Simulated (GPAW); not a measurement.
Two runs on AlN (F-43m).

```
Al N
1.0
     0.00000    2.18399    2.18399
     2.18399    0.00000    2.18399
     2.18399    2.18399    0.00000
Al N
1 1
Direct
  0.00000 0.00000 0.00000
  0.75000 0.75000 0.75000
```

The cell and positions are those that the Materials Project relaxed with its own functionals (PBE, PBE+U or r2SCAN), kept fixed. This is not the form that AlN usually takes at ambient conditions.

The first (GPAW, G0W0 on LDA, PAW, 6×6×6 mesh, 109 bands, screening to 175 eV, Godby-Needs plasmon pole) moved the gap on the mesh from 3.24 eV to 4.72 eV.

Question: What gap does the second give (GPAW, G0W0 with rALDA vertex on LDA, PAW, 6×6×6 mesh, 50 bands, screening to 105 eV, Godby-Needs plasmon pole)?

4.76 eV, that is +0.04 eV from the first. 

These stock PAW sets were not made for GW.

In the G0W0 with rALDA vertex run levels were corrected at 2 k points alone, so a gap called «on the mesh» is the least over those, and an edge elsewhere would be missed.

Measured cost of this study's runs, whether or not they are used above (GPAW, LDA, AlN, 2 atoms, k-mesh 6×6×6, cutoff 600 eV), all on 4 MPI ranks of Arm Neoverse V2, shared host:

| run | bands | screening cutoff | frequencies | wall time |
| --- | --- | --- | --- | --- |
| states at fixed density | 119 | – | – | 4.1 s |
| GW | 109 | 175 eV | plasmon pole | 2 min |
| GW | 50 | 105 eV | plasmon pole | 26 s |

Each time is that of one step. Some steps read the files of earlier runs, which need not all be listed here.

[Paths, hosts, dates, memory and timing lines, banners, echoed tables and standing remarks are left out of the program output.]

[Logs are printed without paths, hosts, clocks, repeated set-up lines and the standing remarks that a program may print on its own settings, such as how far it seeks lower states.]

[Runs of the session that timed out or met a known fault of the program may be left out.]

[Hosts, paths, dates, database ids (printed as entryN), source tags and the programs' standing remarks are cut or masked in the printed files.]
